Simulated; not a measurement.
# V_C-H (0) in a 80-atom cell of MgB2C2 (Pnnm)

One charge state (0) of a complex in MgB2C2 (Pnnm), run in a cell of 80 host atoms with 1 C taken out and 1 H put in.

Calculated with an electronic-structure code; plane-wave PAW DFT, PBEsol; relaxation and single points of a defect supercell.

Most raw output is cut from this account.

## 1. Starting point

The cell holds 80 atoms: 16 Mg, 32 B, 31 C and 1 H. Cell: a = 8.529 Å, b = 8.529 Å, c = 11.064 Å, α = 90.0°, β = 90.0°, γ = 65.6°. It derives from MgB2C2 (space group Pnnm). Nearest the centre at fractional (0.497, 0.283, 0.625): H80 at 0.13 Å, B45 at 1.57 Å, B71 at 1.59 Å, B52 at 1.59 Å, Mg63 at 2.32 Å, Mg44 at 2.32 Å, Mg42 at 2.40 Å, C76 at 2.72 Å.

As a file:

Known beforehand: the electronic dielectric constant, (10.49, 6.47, 9.37), and the static one, (15.98, 10.31, 13.23), computed on the host (DFPT, PBEsol).

The cell's shortest repeat is 8.5 Å.

The total moment is held at 1 μB.

## 2. Relaxation, PBEsol

The atoms start from small random displacements, which break the site symmetry. Forces are taken at the zone centre alone. The electron count is odd, so at least one spin is unpaired; this run locks the moment at 1 μB.

File q0_M1.relax/input.yaml:

```yaml
crystal:
  lattice:
    - [4.61704896, 7.1710112, 0.0]
    - [-4.61704896, 7.1710112, 0.0]
    - [0.0, 0.0, 2.76589616]
  atoms:
    - { symbol: Mg, position: [0.0, 0.5, 0.5] }
    - { symbol: Mg, position: [0.5, 0.0, 0.5] }
    - { symbol: Mg, position: [0.0, 0.0, 0.0] }
    - { symbol: Mg, position: [0.5, 0.5, 0.0] }
    - { symbol: B, position: [0.30686491, 0.42274145, 0.5] }
    - { symbol: B, position: [0.80686491, 0.92274145, 0.5] }
    - { symbol: B, position: [0.19313509, 0.07725855, 0.5] }
    - { symbol: B, position: [0.69313509, 0.57725855, 0.5] }
    - { symbol: B, position: [0.42274145, 0.80686491, 0.0] }
    - { symbol: B, position: [0.92274145, 0.30686491, 0.0] }
    - { symbol: B, position: [0.07725855, 0.69313509, 0.0] }
    - { symbol: B, position: [0.57725855, 0.19313509, 0.0] }
    - { symbol: C, position: [0.00257364, 0.21824658, 0.5] }
    - { symbol: C, position: [0.50257364, 0.71824658, 0.5] }
    - { symbol: C, position: [0.49742636, 0.28175342, 0.5] }
    - { symbol: C, position: [0.99742636, 0.78175342, 0.5] }
    - { symbol: C, position: [0.21824658, 0.50257364, 0.0] }
    - { symbol: C, position: [0.71824658, 0.00257364, 0.0] }
    - { symbol: C, position: [0.28175342, 0.99742636, 0.0] }
    - { symbol: C, position: [0.78175342, 0.49742636, 0.0] }
  supercell: [1, 1, 4]
  defects:
    - { vacancy: 54 }
    - { interstitial: { symbol: H, position: [0.512938, 0.270882, 0.625] } }
basis:
  ecutwfc: 420
  xc_grid: 2
hamiltonian:
  xc: pbesol
kpoints:
  mp_grid: { grid: [1, 1, 1] }
magnetization:
  spin_polarized: true
  initial_magnetization: 1
  spin_locking: { lock_magnetization: hard }
scf:
  occupations: { method: fixed }
  max_iter: 80
output:
  forces: true
  charged_corrections:
    epsilon: [10.49, 6.47, 9.37]
    static_epsilon: [15.98, 10.31, 13.23]
    defect_position: [0.497092, 0.282568, 0.625]
relax:
  f_tol: 0.02
  max_steps: 80
  random_displacement: { seed: 5001 }
checkpoint:
  write: "../q0_M1.relax.run"
  compress: false
  write_wavefunctions: true
  write_every: 100000
```

The run is started by

```
dft run input.yaml --threads 4 --pin off --max-ram 6594MiB --backend cpu --events-out ev --progress --plain --runs-dir out
```

Run time: 2.1 min. Hardware: 4 threads of Intel Xeon Platinum 8375C at 2.90GHz (Ice Lake), shared host; peak memory 1.5 GiB.

Step by step (22 of 23):

```csv
step,energy less that of the first step (eV),largest force component (eV/Å)
1,0.0000,4.8001
2,-5.2330,2.0083
3,-6.5116,0.7478
4,-6.7668,0.4677
5,-6.9495,0.4568
6,-7.1188,0.3860
7,-7.2395,0.2424
8,-7.2943,0.1793
9,-7.2754,0.2991
10,-7.3123,0.0763
11,-7.3155,0.1028
13,-7.3532,0.4329
14,-7.4455,0.8426
15,-7.6066,0.4498
16,-7.6896,0.7790
17,-7.7078,0.6042
18,-7.6197,0.6102
19,-7.7432,0.1648
20,-7.7311,0.2188
21,-7.7349,0.3210
22,-7.7538,0.0327
23,-7.7548,0.0141
```

Relaxation steps 9, 18, 20, 21 were tried and not accepted.

The atoms that moved most (Å, from the sites as typed, ahead of the random displacement, the mean shift of all atoms taken out):

```csv
atom,dx,dy,dz,length
H80,-0.756,-1.492,0.003,1.672
B52,0.132,0.186,-0.184,0.293
B71,0.109,0.142,0.162,0.241
B45,0.063,-0.190,0.004,0.201
B51,0.058,0.058,0.008,0.083
B47,-0.013,0.075,0.000,0.076
C57,0.014,0.068,0.021,0.072
C74,-0.002,0.070,0.012,0.071
```

The largest force component ends at 0.0141 eV/Å, within the tolerance of 0.02 eV/Å. The energy fell by 7.75 eV, counted from the randomly displaced start.

The atoms nearest to the centre after the run:

```csv
atom,distance (Å)
B45,1.563
H80,1.600
B71,1.777
B52,1.828
Mg63,2.303
Mg44,2.311
Mg42,2.413
C76,2.678
C56,2.680
C77,2.712
C57,2.728
```

Neighbours of the added atoms: H80: B45 1.24, Mg42 2.06, B47 2.12 Å.

Among the atoms that came to bonding distance: H80–B45 1.24 Å (from 1.70).

## 3. Single point on the relaxed structure

This run also reports how far each state near the gap is spread, and the spin density at the nuclei.

File q0_M1.point/input.yaml:

```yaml
crystal:
  checkpoint: "../q0_M1.relax.run"
  host: checkpoint
basis:
  ecutwfc: 420
  xc_grid: 2
hamiltonian:
  xc: pbesol
kpoints:
  mp_grid: { grid: [1, 1, 1] }
magnetization:
  spin_polarized: true
  initial_magnetization: 1
  spin_locking: { lock_magnetization: hard }
scf:
  occupations: { method: fixed }
  max_iter: 80
output:
  forces: true
  eigenvalues: true
  charged_corrections:
    epsilon: [10.49, 6.47, 9.37]
    static_epsilon: [15.98, 10.31, 13.23]
    defect_position: [0.497092, 0.282568, 0.625]
  eigenstates: { localisation: true }
  populations: true
  efg: {}
checkpoint:
  read: "../q0_M1.relax.run"
  write: "../q0_M1.point.run"
  compress: false
  write_wavefunctions: false
  write_every: 100000
```

The job ended after 11 s (4 threads; peak memory 1.3 GiB; 41 s of CPU time).

States next to the filling edge at the first k-point, on the run's own zero (eigenstates.tsv). The participation number counts the atoms that a state is spread over, of 80; bands count from 0.

```csv
spin,band,energy (eV),occupation,participation,largest share on,share
down,184,7.023,1.00,28.2,C79,0.08
down,185,7.063,1.00,26.6,C54,0.11
down,186,7.203,1.00,31.8,C16,0.06
down,187,7.696,1.00,60.8,B45,0.04
down,188,7.710,1.00,31.6,C53,0.04
down,189,7.764,1.00,33.0,B71,0.10
down,190,9.171,0.00,31.1,B71,0.09
down,191,9.193,0.00,37.9,B52,0.06
down,192,9.526,0.00,42.7,B26,0.06
down,193,9.590,0.00,51.8,B12,0.04
down,194,9.740,0.00,39.9,B6,0.08
up,185,7.055,1.00,26.6,C54,0.11
up,186,7.192,1.00,32.2,C36,0.06
up,187,7.681,1.00,55.2,B45,0.05
up,188,7.704,1.00,31.3,C53,0.04
up,189,7.728,1.00,40.1,B71,0.08
up,190,8.959,1.00,29.0,B52,0.10
up,191,9.122,0.00,37.4,B71,0.07
up,192,9.467,0.00,43.3,B65,0.06
up,193,9.532,0.00,51.3,B32,0.04
up,194,9.691,0.00,38.7,B6,0.09
up,195,10.187,0.00,24.3,B71,0.16
```

Under PBEsol at the zone centre alone, the highest filled state is spin up, spread over 29 of 80 atoms, and the lowest empty one, 0.16 eV above it, is spin up, spread over 37 of 80 atoms.

Löwdin populations of the atoms near the centre, and their excess over far atoms of the same element, which can also hold differences between inequivalent host sites (the log counts sites from 0):

```csv
atom,distance from the centre (Å),electrons,excess
B45,1.56,3.426,0.275
H80,1.60,1.033,-
B71,1.78,3.192,0.041
B52,1.83,3.207,0.056
Mg63,2.30,8.362,0.042
Mg44,2.31,8.363,0.043
Mg42,2.41,8.352,0.032
C76,2.68,4.605,-0.028
```

The atoms' spheres hold 0.22 of the 1 μB, none over 0.04 μB.

Isotropic hyperfine couplings from the contact spin densities (Fermi contact term with core polarisation, no dipolar part), the largest:

```csv
atom,isotope,distance from the centre (Å),contact spin density (e/Å³),A (MHz)
B52,11B,1.83,0.193,40.9
B71,11B,1.78,0.0561,11.9
B45,11B,1.56,0.0346,7.4
B46,11B,3.16,0.0321,6.8
C55,13C,4.56,-0.0352,-5.9
C77,13C,2.71,-0.0298,-5.0
B5,11B,5.74,0.0210,4.5
B47,11B,3.62,0.0193,4.1
B25,11B,3.19,0.0192,4.1
C56,13C,2.68,-0.0239,-4.0
```

## 4. One more run at this charge

The same structure is run with another model, to see what that does to the forces and levels; the change is named below.

File q0_M1.try1/input.yaml:

```yaml
crystal:
  lattice:
    - [4.61704896, 7.1710112, 0.0]
    - [-4.61704896, 7.1710112, 0.0]
    - [0.0, 0.0, 11.06358463]
  atoms:
    - { symbol: Mg, position: [0.00085929, 0.49793096, 0.12403287] }
    - { symbol: Mg, position: [0.50128803, -0.00143987, 0.12402837] }
[... 39 atom lines left out ...]
    - { symbol: Mg, position: [0.50698612, -0.00433326, 0.62358354] }
[... 1 atom line left out ...]
    - { symbol: Mg, position: [0.49518377, 0.50139102, 0.5010502] }
    - { symbol: B, position: [0.29999685, 0.40171606, 0.62441575] }
[... 6 atom lines left out ...]
    - { symbol: B, position: [0.60406344, 0.19090514, 0.48243367] }
[... 3 atom lines left out ...]
    - { symbol: C, position: [0.22388069, 0.49666044, 0.49901981] }
    - { symbol: C, position: [0.72397171, 0.00489413, 0.50098938] }
[... 5 atom lines left out ...]
    - { symbol: Mg, position: [0.49357045, 0.50296436, 0.74674445] }
[... 7 atom lines left out ...]
    - { symbol: B, position: [0.59846206, 0.19040891, 0.76371286] }
[... 2 atom lines left out ...]
    - { symbol: C, position: [0.5015391, 0.28597472, 0.87511571] }
[... 1 atom line left out ...]
    - { symbol: C, position: [0.22268924, 0.49665484, 0.74947115] }
    - { symbol: C, position: [0.7225202, 0.00524093, 0.74715207] }
[... 2 atom lines left out ...]
    - { symbol: H, position: [0.3266082, 0.2478132, 0.62432439] }
  host:
    repeats: [1, 1, 4]
    atoms:
      - { symbol: Mg, position: [0.0, 0.5, 0.5] }
      - { symbol: Mg, position: [0.5, 0.0, 0.5] }
      # ... 18 more atoms of the perfect host
basis:
  ecutwfc: 420
  xc_grid: 2
hamiltonian:
  xc: pbesol
  dispersion: d3bjatm
kpoints:
  mp_grid: { grid: [1, 1, 1] }
magnetization:
  spin_polarized: true
  initial_magnetization: 1
  spin_locking: { lock_magnetization: hard }
scf:
  occupations: { method: fixed }
  max_iter: 80
output:
  forces: true
  eigenvalues: true
  charged_corrections:
    epsilon: [10.49, 6.47, 9.37]
    static_epsilon: [15.98, 10.31, 13.23]
    defect_position: [0.497092, 0.282568, 0.625]
```

Wall time 11 s (4 threads); peak memory 1.4 GiB; 42 s of CPU time.

The change under test: hamiltonian.dispersion = "d3bjatm". Keys that steer the run, such as step limits, occupations and the start, can differ too, as the input shows.

The dispersion term adds to the total energy, which moves by -12.11 eV. The largest force component is 0.013 eV/Å, against 0.014 at the end of the first run.

From the caveats of place-levels on the PBEsol run of this state at the zone centre alone, each cut to its opening words:

- charge 0 (1 μB): its only k-point is the zone centre, where a defect's energies can be off by tenths of an eV or more
- charge 0 (1 μB): the far atoms show a dipole or second moment of the defect's charge, for which the correction takes or leaves out 0.112 eV: further moments aren't read, and [...]
- charge 0 (1 μB): its displacements don't fall off away from the defect: farther atoms stand 0.022 Å off the host's places

## 5. What came out

```json
{"charge": "0", "total moment": "1.00 μB, locked in the input", "energy gained in the first finished relaxation of this state as set up": "7.75 eV, from the start as set up", "largest displacement from the places given at the start": "1.67 Å", "atoms nearest to the centre": "B 1.56, H 1.60, B 1.78, B 1.83, Mg 2.30, Mg 2.31 Å", "highest filled state at the first k-point": "spin up, spread over 29 of 80 atoms", "lowest empty state at the first k-point": "0.16 eV above it, spin up, spread over 37 of 80 atoms"}
```

In words: At charge 0 the cell relaxes by 7.75 eV from its start (a figure that depends in part on that start) in its first finished relaxation; after the last one (PBEsol) atoms stand up to 1.67 Å from the places given at the start; at the first k-point the highest filled state is spread over 29 of 80 atoms and the lowest empty one lies 0.16 eV above it. place-levels (PBEsol) holds charge 0 at 1 μB, and puts (+1/0) at 0.88 eV above the valence top, with a gap of 1.29 eV. The energy fell by 7.755 eV from the randomly displaced start; against the sites as typed, H80 ends farthest off, by 1.67 Å, once the mean shift is taken out. Under PBEsol the spin or a carrier reads as spread out; as far as it is, those hyperfine couplings shrink as the cell grows and aren't those of a centre alone. What this leaves open: sampling at the zone centre alone can move energies of charged and open-shell states by tenths of an eV or more in cells of this size; the images are only 8.5 Å apart; PBEsol makes the gap too small and tends to spread out bound carriers.

[Logs are printed without paths, hosts, clocks, repeated set-up lines and the standing remarks that a program may print on its own settings, such as how far it seeks lower states.]

[Hosts, paths, dates, database ids (printed as entryN), source tags and the programs' standing remarks are cut or masked in the printed files.]

[A defect's name tells the site on which it was built; relaxed atoms can leave that site.]

[For some hosts the program warned that the k-mesh of the response run may be too coarse for force constants and the static dielectric constant; such warnings are not shown here.]
